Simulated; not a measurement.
# AlN (P6_3mc): V_N-Cd_Al, q = −1

Wanted: the geometry of V_N-Cd_Al at charge −1 in AlN (P6_3mc), and the states that it brings. We take a cell of 72 host atoms with 1 site emptied and Cd put on another atom's site.

Program: an electronic-structure code. Level of theory: plane-wave PAW DFT, r2SCAN; relaxation and single points of a defect supercell at fixed charge in a uniform background. Results are calculated unless marked as measured.

**1. Starting point**

The cell holds 71 atoms: 35 Al, 35 N and 1 Cd. Cell: a = 9.320 Å, b = 9.320 Å, c = 9.956 Å, α = 90.0°, β = 90.0°, γ = 120.0°. It derives from AlN (space group P6_3mc). Nearest the centre at fractional (0.667, 0.500, 0.470): Cd57 at 0.94 Å, Al33 at 2.37 Å, N63 at 2.37 Å, Al26 at 2.39 Å, N66 at 2.39 Å, N58 at 2.39 Å, Al34 at 2.39 Å, N59 at 2.92 Å. The cell carries charge −1.

As a file:

```xyz
71
Lattice="9.3196 0.0000 0.0000 -4.6598 8.0710 0.0000 0.0000 0.0000 9.9565" Properties=species:S:1:pos:R:3 pbc="T T T"
Al    1.5533    0.8968    2.4852
Al    0.0000    1.7936    4.9743
N     1.5533    0.8968    4.3848
N     0.0000    1.7936    1.8957
Al    1.5533    0.8968    7.4634
Al    0.0000    1.7936    9.9525
N     1.5533    0.8968    9.3631
N     0.0000    1.7936    6.8739
Al    0.0000    3.5871    2.4852
Al   -1.5533    4.4839    4.9743
N     0.0000    3.5871    4.3848
N    -1.5533    4.4839    1.8957
Al    0.0000    3.5871    7.4634
Al   -1.5533    4.4839    9.9525
N     0.0000    3.5871    9.3631
N    -1.5533    4.4839    6.8739
Al   -1.5533    6.2774    2.4852
Al   -3.1065    7.1742    4.9743
N    -1.5533    6.2774    4.3848
N    -3.1065    7.1742    1.8957
Al   -1.5533    6.2774    7.4634
Al   -3.1065    7.1742    9.9525
N    -1.5533    6.2774    9.3631
N    -3.1065    7.1742    6.8739
Al    4.6598    0.8968    2.4852
Al    3.1065    1.7936    4.9743
N     4.6598    0.8968    4.3848
N     3.1065    1.7936    1.8957
Al    4.6598    0.8968    7.4634
Al    3.1065    1.7936    9.9525
N     4.6598    0.8968    9.3631
N     3.1065    1.7936    6.8739
Al    3.1065    3.5871    2.4852
Al    1.5533    4.4839    4.9743
N     1.5533    4.4839    1.8957
Al    3.1065    3.5871    7.4634
Al    1.5533    4.4839    9.9525
N     3.1065    3.5871    9.3631
N     1.5533    4.4839    6.8739
Al    1.5533    6.2774    2.4852
Al    0.0000    7.1742    4.9743
N     1.5533    6.2774    4.3848
N     0.0000    7.1742    1.8957
Al    1.5533    6.2774    7.4634
Al    0.0000    7.1742    9.9525
N     1.5533    6.2774    9.3631
N     0.0000    7.1742    6.8739
Al    7.7663    0.8968    2.4852
Al    6.2130    1.7936    4.9743
N     7.7663    0.8968    4.3848
N     6.2130    1.7936    1.8957
Al    7.7663    0.8968    7.4634
Al    6.2130    1.7936    9.9525
N     7.7663    0.8968    9.3631
N     6.2130    1.7936    6.8739
Al    6.2130    3.5871    2.4852
Cd    4.6598    4.4839    4.9743
N     6.2130    3.5871    4.3848
N     4.6598    4.4839    1.8957
Al    6.2130    3.5871    7.4634
Al    4.6598    4.4839    9.9525
N     6.2130    3.5871    9.3631
N     4.6598    4.4839    6.8739
Al    4.6598    6.2774    2.4852
Al    3.1065    7.1742    4.9743
N     4.6598    6.2774    4.3848
N     3.1065    7.1742    1.8957
Al    4.6598    6.2774    7.4634
Al    3.1065    7.1742    9.9525
N     4.6598    6.2774    9.3631
N     3.1065    7.1742    6.8739
```

Known beforehand: the electronic dielectric constant, (4.49, 4.49, 4.72), and the static one, (8.15, 8.15, 9.65), computed on the host (DFPT, PBEsol, on the r2SCAN cell), and a cell off the functional's own equilibrium shifts the ionic part.

The cell's shortest repeat is 9.3 Å.

The total moment is held at 1 μB.

**2. Geometry, r2SCAN**

Each atom starts 0.05 Å or so off its site in a random direction: a symmetric start keeps its symmetry, and would miss off-centre moves and Jahn–Teller distortions. Forces are taken at one point at (¼, ¼, ¼). The cell holds 1 electron more than the neutral one, with a uniform background that keeps it neutral on the whole. The electron count is odd, so at least one spin is unpaired; this run locks the moment at 1 μB.

File qm1_M1.relax/input.yaml:

```yaml
crystal:
  lattice:
    - [3.10652185, 3.0e-08, 0.0]
    - [-1.55326095, 2.69032682, 0.0]
    - [0.0, 0.0, 4.97823886]
  atoms:
    - { symbol: Al, position: [0.66666667, 0.33333333, 0.49920333] }
    - { symbol: Al, position: [0.33333333, 0.66666667, 0.99920333] }
    - { symbol: "N", position: [0.66666667, 0.33333333, 0.88079667] }
    - { symbol: "N", position: [0.33333333, 0.66666667, 0.38079667] }
  supercell: [3, 3, 2]
  defects: [{ vacancy: 34 }, { substitution: { at: 57, symbol: Cd } }]
total_charge: -1
basis:
  ecutwfc: 500
  xc_grid: 2
hamiltonian:
  xc: r2scan
  pseudopotentials: { kind: paw, paw: { folder: soft_1 } }
kpoints:
  mp_grid: { grid: [1, 1, 1], shift: [0.25, 0.25, 0.25] }
magnetization:
  spin_polarized: true
  initial_magnetization: 1
  spin_locking: { lock_magnetization: hard }
scf:
  occupations: { method: fixed }
  max_iter: 80
output:
  forces: true
  charged_corrections:
    epsilon: [4.49, 4.49, 4.72]
    static_epsilon: [8.15, 8.15, 9.65]
    defect_position: [0.666667, 0.5, 0.47]
relax:
  f_tol: 0.02
  max_steps: 80
  random_displacement: { amplitude: 0.05, seed: 3996 }
checkpoint:
  write: "../qm1_M1.relax.run"
  compress: false
  write_wavefunctions: true
  write_every: 100000
```

Started as:

```bash
> dft run input.yaml --threads 8 --pin off --max-ram 15073MiB --backend cpu --events-out ev --progress --plain --runs-dir out
```

Numbers of over 12 decimals in the logs are rounded to 6 here.

What it wrote:

```text
[... repeated set-up lines and file paths are left out, and long positions are rounded to six places ...]
Warning: This run holds its total moment fixed (magnetization.spin_locking.lock_magnetization: hard) and mixes its density by anderson or broyden (scf.mixing.algorithm, typed or taken by auto). [...]
Engine: dft, aarch64-unknown-linux-gnu
Pseudopotentials: kind: paw
Pseudopotential: Al, paw, valence charge 3, recommended cutoff 500 eV (meta_gga), soft_1/Al.paw
Pseudopotential: N, paw, valence charge 5, recommended cutoff 500 eV (meta_gga), soft_1/N.paw
Pseudopotential: Cd, paw, valence charge 20, recommended cutoff 500 eV (meta_gga), soft_1/Cd.paw
Functional definition: r2SCAN
  parameter k0 = 0.174
  parameter k1 = 0.065
  parameter a1 = 4.9479
  exchange = r2scan_x(k0 = k0, k1 = k1, a1 = a1)
  correlation = r2scan_c
Crystal: 71 atoms, lattice volume = 748.907 Å³
Basis set: ecut = 500 eV, 18913 PW (Γ), exchange–correlation on 144×144×150 points (8 copies of the dense FFT grid, shifted against one another)
Bands: 222, of which v1, the nominal top of the filled ones, is band 151 counted from 1 (150 counted from 0)
Symmetry: 1 space group operations
k-points: 1
Non-local potential: Al, projectors of the file, l = 0: 2, l = 1: 2, l = 2: 1
Non-local potential: N, projectors of the file, l = 0: 2, l = 1: 2, l = 2: 1
Non-local potential: Cd, projectors of the file, l = 0: 3, l = 1: 2, l = 2: 2, l = 3: 1
PAW form: soft (Blöchl's): semilocal exchange-correlation on the pseudo side does not see the compensation charge
PAW frozen core: Al, regenerated for the run's functional (the file was generated under x = pbe(κ = 0.804, μ = 0.219515), c = pbe(β = 0.066725))
PAW frozen core: N, regenerated for the run's functional (the file was generated under x = pbe(κ = 0.804, μ = 0.219515), c = pbe(β = 0.066725))
PAW frozen core: Cd, regenerated for the run's functional (the file was generated under x = pbe(κ = 0.804, μ = 0.219515), c = pbe(β = 0.066725))
PAW one-centre angular grid: Al, 302 points (default); XC on 160 Gauss nodes
PAW one-centre angular grid: N, 302 points (default); XC on 160 Gauss nodes
PAW one-centre angular grid: Cd, 590 points (default); XC on 160 Gauss nodes
Initial density: superposition of atomic densities (chi_scale 0.1, normalization cell, long waves kept (reshape's long-wave potential 0.59 eV rms))
Starting moments: Σ|m| = 1 μB on 71 of 71 sites
Initial wavefunctions: pseudopotential atomic-orbital guess
Functional: x = r2scan, c = r2scan; τ floored in thin density (d = 2e-4 eV/Å³)
SCF iter   1: F=—  HF=-40779.171057 eV  |F-HF|=—  |Δ(HF+E_count)|=         —  Δρ=6.46e-2 (↑6.43e-2 ↓6.46e-2)  dr2=1.60e2  dr2_τ=4.56e0  dr2_m=4.19e-2  M=1.000 μB ∫|m|=1.006 μB  β_m=1.20  ethr=3.10e-3  ⟨swp⟩=4.0  Hψ=1418  notcnv=0  defer=138
preconditioner: auto → Resta (q_TF=auto, 2.344 Å⁻¹)  ε∞=3.3  [insulator: Δε(μ)=0.190 eV  Ē_g=15.218 eV  n_scr=162 (ndim 8)  ℏωp=23.2 eV  f_vac=0.000  ε∞_Penn≈3.3]
spin=Collinear: Resta preconditioning applied to the charge; magnetization (m = ρ↑ − ρ↓) channel mixes plain (no charge-response kernel on spin).
SCF iter   2: F=—  HF=-40748.511271 eV  |F-HF|=—  |Δ(HF+E_count)|=    3.07e1  Δρ=3.37e-2 (↑3.37e-2 ↓3.37e-2)  dr2=4.50e1  dr2_τ=3.47e-1  dr2_m=5.19e-3  M=1.000 μB ∫|m|=1.139 μB  β_m=1.20  ethr=3.10e-3  ⟨swp⟩=3.0  Hψ=774  notcnv=0  defer=138  κ⁻¹=1.0e0(r=1)
SCF iter   3: F=—  HF=-40743.969518 eV  |F-HF|=—  |Δ(HF+E_count)|=    4.54e0  Δρ=1.72e-2 (↑1.72e-2 ↓1.72e-2)  dr2=5.96e0  dr2_τ=5.76e-2  dr2_m=3.54e-3  M=1.000 μB ∫|m|=1.245 μB  β_m=1.20  ethr=3.10e-3  ⟨swp⟩=3.0  Hψ=687  notcnv=0  defer=138  κ⁻¹=6.3e-2(r=2)
SCF iter   4: F=—  HF=-40744.544724 eV  |F-HF|=—  |Δ(HF+E_count)|=   5.75e-1  Δρ=1.14e-2 (↑1.14e-2 ↓1.14e-2)  dr2=2.11e0  dr2_τ=2.79e-2  dr2_m=1.42e-3  M=1.000 μB ∫|m|=1.217 μB  β_m=1.20  ethr=1.98e-3  ⟨swp⟩=2.0  Hψ=467  notcnv=0  defer=138  κ⁻¹=7.1e-3(r=3)
SCF iter   5: F=—  HF=-40744.703515 eV  |F-HF|=—  |Δ(HF+E_count)|=   1.59e-1  Δρ=1.80e-3 (↑1.80e-3 ↓1.75e-3)  dr2=9.61e-2  dr2_τ=8.02e-4  dr2_m=1.17e-3  M=1.000 μB ∫|m|=1.214 μB  β_m=1.20  ethr=7.00e-4  ⟨swp⟩=3.0  Hψ=532  notcnv=0  defer=139  κ⁻¹=1.7e-4(r=4)
SCF iter   6: F=—  HF=-40744.717276 eV  |F-HF|=—  |Δ(HF+E_count)|=   1.38e-2  Δρ=9.69e-4 (↑9.49e-4 ↓9.69e-4)  dr2=2.92e-2  dr2_τ=2.59e-4  dr2_m=3.97e-4  M=1.000 μB ∫|m|=1.164 μB  β_m=1.20  ethr=3.19e-5  ⟨swp⟩=3.0  Hψ=689  notcnv=0  defer=139  κ⁻¹=1.4e-4(r=5)
SCF iter   7: F=—  HF=-40744.719821 eV  |F-HF|=—  |Δ(HF+E_count)|=   2.55e-3  Δρ=4.74e-4 (↑4.69e-4 ↓4.74e-4)  dr2=6.25e-3  dr2_τ=3.42e-5  dr2_m=2.07e-4  M=1.000 μB ∫|m|=1.155 μB  β_m=1.20  ethr=9.70e-6  ⟨swp⟩=3.0  Hψ=539  notcnv=0  defer=139  κ⁻¹=3.1e-5(r=6)
SCF iter   8: F=—  HF=-40744.722502 eV  |F-HF|=—  |Δ(HF+E_count)|=   2.68e-3  Δρ=2.30e-4 (↑2.29e-4 ↓2.30e-4)  dr2=1.56e-3  dr2_τ=9.34e-6  dr2_m=6.30e-5  M=1.000 μB ∫|m|=1.165 μB  β_m=1.20  ethr=2.08e-6  ⟨swp⟩=3.0  Hψ=706  notcnv=0  defer=139  κ⁻¹=1.3e-5(r=7)
SCF iter   9: F=—  HF=-40744.723142 eV  |F-HF|=—  |Δ(HF+E_count)|=   6.41e-4  Δρ=1.59e-4 (↑1.59e-4 ↓1.42e-4)  dr2=7.78e-4  dr2_τ=3.49e-6  dr2_m=1.88e-5  M=1.000 μB ∫|m|=1.166 μB  β_m=1.20  ethr=5.18e-7  ⟨swp⟩=3.0  Hψ=538  notcnv=0  defer=139  κ⁻¹=3.4e-6(r=8)
SCF iter  10: F=—  HF=-40744.723474 eV  |F-HF|=—  |Δ(HF+E_count)|=   3.32e-4  Δρ=1.16e-4 (↑1.16e-4 ↓9.36e-5)  dr2=3.67e-4  dr2_τ=1.76e-6  dr2_m=1.05e-5  M=1.000 μB ∫|m|=1.165 μB  β_m=1.20  ethr=2.58e-7  ⟨swp⟩=3.0  Hψ=571  notcnv=0  defer=139  κ⁻¹=1.5e-6(r=8)
SCF iter  11: F=—  HF=-40744.723637 eV  |F-HF|=—  |Δ(HF+E_count)|=   1.63e-4  Δρ=9.91e-5 (↑9.91e-5 ↓6.63e-5)  dr2=2.23e-4  dr2_τ=1.07e-6  dr2_m=6.71e-6  M=1.000 μB ∫|m|=1.166 μB  β_m=1.20  ethr=1.22e-7  ⟨swp⟩=3.0  Hψ=535  notcnv=0  defer=139  κ⁻¹=5.4e-6(r=8)
SCF iter  12: F=—  HF=-40744.723695 eV  |F-HF|=—  |Δ(HF+E_count)|=   5.78e-5  Δρ=8.06e-5 (↑8.06e-5 ↓5.48e-5)  dr2=1.50e-4  dr2_τ=6.85e-7  dr2_m=4.62e-6  M=1.000 μB ∫|m|=1.167 μB  β_m=1.20  ethr=7.42e-8  ⟨swp⟩=3.0  Hψ=535  notcnv=0  defer=139  κ⁻¹=2.3e-6(r=8)
SCF iter  13: F=—  HF=-40744.723738 eV  |F-HF|=—  |Δ(HF+E_count)|=   4.31e-5  Δρ=4.78e-5 (↑4.78e-5 ↓3.61e-5)  dr2=5.99e-5  dr2_τ=2.77e-7  dr2_m=2.07e-6  M=1.000 μB ∫|m|=1.167 μB  β_m=1.20  ethr=5.00e-8  ⟨swp⟩=3.0  Hψ=610  notcnv=0  defer=139  κ⁻¹=3.9e-5(r=8)
SCF iter  14: F=—  HF=-40744.723734 eV  |F-HF|=—  |Δ(HF+E_count)|=   4.24e-6  Δρ=2.58e-5 (↑2.58e-5 ↓1.79e-5)  dr2=1.53e-5  dr2_τ=7.02e-8  dr2_m=1.39e-6  M=1.000 μB ∫|m|=1.167 μB  β_m=1.20  ethr=1.99e-8  ⟨swp⟩=3.0  Hψ=785  notcnv=0  defer=139  κ⁻¹=8.4e-5(r=8)
[...]
SCF iter   3: F=—  HF=-40750.508755 eV  |F-HF|=—  |Δ(HF+E_count)|=   4.12e-4  Δρ=1.78e-4 (↑1.78e-4 ↓1.74e-4)  dr2=1.03e-3  dr2_τ=4.96e-6  dr2_m=6.58e-7  M=1.000 μB ∫|m|=1.161 μB  β_m=1.20  ethr=1.02e-6  ⟨swp⟩=2.0  Hψ=537  notcnv=0  defer=137  κ⁻¹=7.8e-2(r=2)
SCF iter   4: F=—  HF=-40750.508687 eV  |F-HF|=—  |Δ(HF+E_count)|=   6.80e-5  Δρ=8.40e-5 (↑6.51e-5 ↓8.40e-5)  dr2=1.44e-4  dr2_τ=8.32e-7  dr2_m=2.91e-6  M=1.000 μB ∫|m|=1.160 μB  β_m=1.20  ethr=3.41e-7  ⟨swp⟩=2.0  Hψ=542  notcnv=0  defer=135  κ⁻¹=4.8e-3(r=3)
SCF iter   5: F=—  HF=-40750.508749 eV  |F-HF|=—  |Δ(HF+E_count)|=   6.19e-5  Δρ=2.74e-5 (↑2.55e-5 ↓2.74e-5)  dr2=1.77e-5  dr2_τ=1.18e-7  dr2_m=2.97e-7  M=1.000 μB ∫|m|=1.160 μB  β_m=1.20  ethr=4.77e-8  ⟨swp⟩=3.0  Hψ=570  notcnv=0  defer=135  κ⁻¹=8.9e-4(r=4)
SCF iter   6: F=—  HF=-40750.508299 eV  |F-HF|=—  |Δ(HF+E_count)|=   4.50e-4  Δρ=1.43e-5 (↑1.43e-5 ↓1.39e-5)  dr2=5.69e-6  dr2_τ=3.37e-8  dr2_m=3.30e-8  M=1.000 μB ∫|m|=1.160 μB  β_m=1.20  ethr=5.89e-9  ⟨swp⟩=2.5  Hψ=534  notcnv=0  defer=134  κ⁻¹=3.0e-4(r=5)
SCF iter   7: F=—  HF=-40750.508300 eV  |F-HF|=—  |Δ(HF+E_count)|=   1.20e-6  Δρ=6.29e-6 (↑6.00e-6 ↓6.29e-6)  dr2=8.90e-7  dr2_τ=7.58e-9  dr2_m=2.47e-8  M=1.000 μB ∫|m|=1.160 μB  β_m=1.20  ethr=1.89e-9  ⟨swp⟩=2.0  Hψ=533  notcnv=0  defer=134  κ⁻¹=5.6e-5(r=6)
SCF iter   8: F=—  HF=-40750.508301 eV  |F-HF|=—  |Δ(HF+E_count)|=   7.28e-7  Δρ=2.87e-6 (↑2.61e-6 ↓2.87e-6)  dr2=1.49e-7  dr2_τ=1.57e-9  dr2_m=3.72e-9  M=1.000 μB ∫|m|=1.160 μB  β_m=1.20  ethr=2.96e-10  ⟨swp⟩=2.0  Hψ=563  notcnv=0  defer=134  κ⁻¹=1.6e-5(r=7)
SCF iter   9: F=-40750.508301 eV  HF=-40750.508301 eV  |F-HF|=2.04e-8  |Δ(HF+E_count)|=   1.17e-7  Δρ=1.50e-6 (↑1.50e-6 ↓1.46e-6)  dr2=4.81e-8  dr2_τ=3.63e-10  dr2_m=2.78e-10  M=1.000 μB ∫|m|=1.160 μB  ethr=3.32e-11  ⟨swp⟩=4.0  Hψ=1047  notcnv=0
SCF 8 converged in 9 iterations: F = -40750.508301 eV  dr2 = 4.81e-8
relax step   8: F+E_penalty+E_count = -40750.50830091 eV  Δ(F+E_penalty+E_count) = -1.646e-3 eV  max|allowed force component| = 1.046e-2 eV/Å  Δτ_max = 0.0145 Å  (9 SCF iters, accepted)
NSCF: frozen V_eff on 1 k-points
the band table was solved once a step of the walk had ended and its energy, with any forces and stress, was formed, with the checks that follow a solve (2353 applications of the Hamiltonian). They found nothing against the state; [...]
iter 1 solved again at ethr=1.60e-11 eV; its pass at ethr=3.10e-3 eV (dr2=4.81e-8 eV) is discarded
SCF iter   1: F=—  HF=-40750.508301 eV  |F-HF|=—  |Δ(HF+E_count)|=         —  Δρ=1.50e-6 (↑1.50e-6 ↓1.46e-6)  dr2=4.81e-8  dr2_τ=3.63e-10  dr2_m=2.79e-10  M=1.000 μB ∫|m|=1.160 μB  β_m=1.20  ethr=1.60e-11  ⟨swp⟩=1.0  Hψ=1238  notcnv=0
SCF iter   2: F=-40750.508301 eV  HF=-40750.508301 eV  |F-HF|=1.43e-8  |Δ(HF+E_count)|=   1.42e-8  Δρ=1.10e-6 (↑1.10e-6 ↓1.09e-6)  dr2=2.65e-8  dr2_τ=1.94e-10  dr2_m=4.88e-11  M=1.000 μB ∫|m|=1.160 μB  ethr=1.60e-11  ⟨swp⟩=3.0  Hψ=756  notcnv=0
SCF 9 converged in 2 iterations: F = -40750.508301 eV  dr2 = 2.65e-8
NSCF: frozen V_eff on 1 k-points
the band table was solved once a step of the walk had ended and its energy, with any forces and stress, was formed, with the checks that follow a solve (1602 applications of the Hamiltonian). They found nothing against the state; [...]
SCF converged after 2 iterations
Stability not checked: this state was not tested for a lower state beside it, because the mixer in use, unlike msr1, does not test its closes by its own steps (another_mixer; see scf.mixing.algorithm and scf.lower_state_search)
Magnetization: 1.0000 μB (151.0000 up, 150.0000 down)
Absolute magnetization: 1.1704 μB (∫|ρ↑−ρ↓|, with the PAW one-centre terms)
Spin contamination: 0.0116 ħ² per cell (⟨S²⟩ above its minimum at these occupations)
Per-site moments (μB) at R_I (Å): [(-0.000233212, 0.776614), (0.000103269, 0.778100), (0.00686992, 0.773606), [... 68 left out ...]
Free energy (F): -40750.508301 eV
Harris-Foulkes:  -40750.508301 eV  (|F-HF|=1.43e-8)
Internal energy: -40750.508301 eV  (E = F + TS)
E sigma→0 (E₀):  -40750.508301 eV
Fermi energy:    10.732651 (↑ 10.732651, ↓ 7.710734) eV
--- Per-component energies (eV) ---
  E_band       = -52.747307
  E_kinetic    = 5981.580282
  E_local      = -11965.382623  (includes V_loc(G=0)·N_el)
  E_nonlocal   = 1651.349506
  E_hartree    = 4920.972169
  E_xc         = -3530.758837
  E_vxc        = -4359.536080  (∫ρ·V_xc dr)
  E_paw        = -25295.590424  (= ΣΔE_a)
  E_vpaw       = -1438.519391  (= ΣTr[D̂ρ^β])
  E_aug_tail   = 0.000359  (compensation charges beyond the density's cutoff)
  E_vtau       = 235.817620  (kinetic-family band-sum trace: ∫τ·v_τ [+ j·A + Jᵃ·Aᵃ] dr)
  E_ewald      = -12508.975417
  E_core_change = -3.703316  (= ΣΔE_core)
  E_smearing   = -0.000000  (= −TS)
  E_closure    = 0.000000  (closes the sum)
  E_deformation_potential = -17.299993  (in the stress; not in F)
  Σ components = -40750.508301   (vs F -40750.508301, Δ=0.00e0)
--- Forces (eV/Å), atoms counted from 1 ---
  atom   1  Al    -0.00273988     0.00126513    -0.00410096
  atom   2  Al    -0.00093047    -0.00064738     0.00136098
  [... 23 atoms left out ...]
  atom  26  Al     0.00508966     0.00457201     0.00055222
  [... 6 atoms left out ...]
  atom  33  Al     0.00369999     0.00526422    -0.00856544
  atom  34  Al    -0.00210704    -0.00470659    -0.00073655
  [... 1 atom left out ...]
  atom  36  Al    -0.00860894    -0.00768507    -0.00663037
  [... 20 atoms left out ...]
  atom  57  Cd     0.00400344     0.00341719    -0.00205010
  atom  58  N     -0.00194407     0.00071328     0.00088428
  atom  59  N      0.00018299     0.00002335     0.00060599
  [... 3 atoms left out ...]
  atom  63  N      0.00023817     0.00220598    -0.00404491
  atom  64  Al    -0.00165290    -0.00188247    -0.00292715
  [... 1 atom left out ...]
  atom  66  N     -0.00121360    -0.00991576     0.00524752
  [... 5 atoms left out ...]
  max |Σ_I F_I| component: 1.82e-2 eV/Å
--- Charged-cell corrections in eV (Makov–Payne, q = -1.000 e, ε = [8.150, 8.150, 9.650]) ---
  F (periodic)     = -40750.508301  (uncorrected; the corrections below are reported, never added to it)
  E_corr1          = +0.262777  (monopole, q²α_M/2ε̄L, of the cell on which ε is isotropic)
  F Makov-Payne    = -40750.245523  (F + E_corr1; no measured alignment; for a localised charge, not one spread in a band: unchecked)
  no potential alignment in this run, which stands beside a crystal: run the host's input off dft write-host-input, and read the two finished runs by dft place-levels (neither reads a slab, a wire or a sheet, whose cell leaves a vacuum)
--- Band table (eV) ---
  k-point 0 ↑: bands = ["-95.8552", "-56.0239", "-55.9900", "-55.9668", [... 214 left out ...] "17.9438", "17.9977", "18.0641", "18.1941"]
  k-point 0 ↓: bands = ["-95.8125", "-56.0092", "-55.9472", "-55.9032", [... 214 left out ...] "17.9728", "18.0196", "18.1293", "18.2357"]
--- Relaxed structure (8 steps of the walk, 6 accepted, 0 SCFs on fresh bases) ---
  F+E_penalty+E_count = -40750.50830091 eV   max|allowed force component| = 1.046e-2 eV/Å
  atoms:
    - { symbol: Al, position: [0.222203, 0.108926, 0.249499] }
    - { symbol: Al, position: [0.113433, 0.223521, 0.499250] }
    [... 23 atoms left out ...]
    - { symbol: Al, position: [0.449518, 0.227453, 0.491779] }
    [... 6 atoms left out ...]
    - { symbol: Al, position: [0.553158, 0.431544, 0.242122] }
    - { symbol: Al, position: [0.449999, 0.565022, 0.509174] }
    [... 1 atom left out ...]
    - { symbol: Al, position: [0.554743, 0.446658, 0.751177] }
    [... 20 atoms left out ...]
    - { symbol: Cd, position: [0.724802, 0.535921, 0.489354] }
    - { symbol: N, position: [0.896755, 0.437180, 0.435056] }
    - { symbol: N, position: [0.778426, 0.554080, 0.187210] }
    [... 3 atoms left out ...]
    - { symbol: N, position: [0.777779, 0.555631, 0.714691] }
    - { symbol: Al, position: [0.889585, 0.778291, 0.248333] }
    [... 1 atom left out ...]
    - { symbol: N, position: [0.899132, 0.798563, 0.432841] }
    [... 5 atoms left out ...]
```

Run time: 2 min. Hardware: 8 threads of Arm Neoverse V2, shared host; peak memory 2.8 GiB; 16 min of CPU time.

The steps of the relaxation:

```tsv
step	energy less that of the first step (eV)	largest force component (eV/Å)
1	0.0000	9.2005
2	-4.4153	2.8905
3	-5.6576	0.8078
4	-5.6542	0.7080
5	-5.7779	0.1329
6	-5.7829	0.0673
7	-5.7810	0.1374
8	-5.7845	0.0105
```

Relaxation steps 4, 7 were tried and not accepted.

The atoms that moved most (Å, from the sites as typed, ahead of the random displacement):

```tsv
atom	dx	dy	dz	length
Cd57	-0.402	-0.158	-0.100	0.443
N63	0.000	0.001	0.243	0.243
N66	-0.001	0.169	-0.074	0.184
N58	0.107	-0.058	-0.052	0.132
Al33	0.038	-0.103	-0.073	0.132
N28	0.011	-0.092	-0.085	0.126
Al34	0.008	0.077	0.097	0.124
N39	-0.049	0.028	0.085	0.102
```

The largest force component ends at 0.0105 eV/Å, within the tolerance of 0.02 eV/Å. The energy fell by 5.78 eV, counted from the randomly displaced start.

The atoms nearest to the centre after the run:

```tsv
atom	distance (Å)
Cd57	0.511
Al26	2.335
Al34	2.413
Al33	2.449
N58	2.513
N66	2.558
N63	2.596
Al36	2.942
N59	2.957
```

(Part 1 of 2 ends here.)

[Logs are printed without paths, hosts, clocks, repeated set-up lines and the standing remarks that a program may print on its own settings, such as how far it seeks lower states.]

[Hosts, paths, dates, database ids (printed as entryN), source tags and the programs' standing remarks are cut or masked in the printed files.]

[A defect's name tells the site on which it was built; relaxed atoms can leave that site.]

[For some hosts the program warned that the k-mesh of the response run may be too coarse for force constants and the static dielectric constant; such warnings are not shown here.]
